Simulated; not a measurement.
ZrO2 (Fm-3m): least direct gap against volume

The cell of ZrO2 (Fm-3m) is scaled evenly and the response computed anew at each volume, on one mesh. The atoms keep their fractional positions.

Cell: a, b, c = 3.585, 3.585, 3.585 Å (primitive vectors), 3 atoms.

Method: PBE, independent particles, k-mesh 8×8×8 with interpolation inside its cells, Gaussian parameter 0.1 eV.

Launch of the response step: `dft run input.yaml --threads 4 --pin off --max-ram 8192MiB --backend cpu --events-out ev --progress --plain --runs-dir out`. The series took 22 s in all, on 4 threads of Intel(R) Xeon(R) Platinum 8375C CPU @ 2.90GHz (Ice Lake), with other jobs on the host.

```
V/V₀  V (Å³, primitive cell)  least direct gap (eV)
0.94                   30.63                  4.071
0.96                   31.28                  3.993
0.98                   31.93                  3.918
1.00                   32.58                  3.844
1.02                   33.23                  3.773
1.04                   33.88                      ?
1.06                   34.54                  3.637
```

For small changes the quantity should be close to linear in ln V.

Working, on the rows shown:

| x = ln(V/V₀) | y = least direct gap |
| --- | --- |
| -0.0618754 | 4.071 |
| -0.040822 | 3.993 |
| -0.0202027 | 3.918 |
| 0 | 3.844 |
| 0.0198026 | 3.773 |
| 0.0582689 | 3.637 |

Means: x̄ = -0.0074714, ȳ = 3.8727. Σ(x − x̄)(y − ȳ) = -0.03381, Σ(x − x̄)² = 0.009356. Slope = -0.03381 / 0.009356 = -3.613; intercept = ȳ − slope · x̄ = 3.8457. The line misses the rows shown by at most 0.0019 eV.

Task: What does the fit predict for the withheld row, and how well does it do?

Result: At x = 0.039221 the line gives y = 3.7039 eV. The run gave 3.703 eV, so the interpolation is off by 0.00095 eV, 0.2 % of the range in the table.

Between the rows on either side of x = 0 the slope is (3.773 − 3.918) / (0.019803 − (-0.020203)) = -3.625. That is a volume deformation potential of -3.6 eV: the least direct gap on this mesh widens by 36 meV for each per cent of compression. The cell comes from an older database entry, whose edges can be off by a per cent or so. PBE gaps are as a rule too small. Spin-orbit coupling is left out.

[Logs are printed without paths, hosts, clocks, repeated set-up lines and the standing remarks that a program may print on its own settings, such as how far it seeks lower states.]
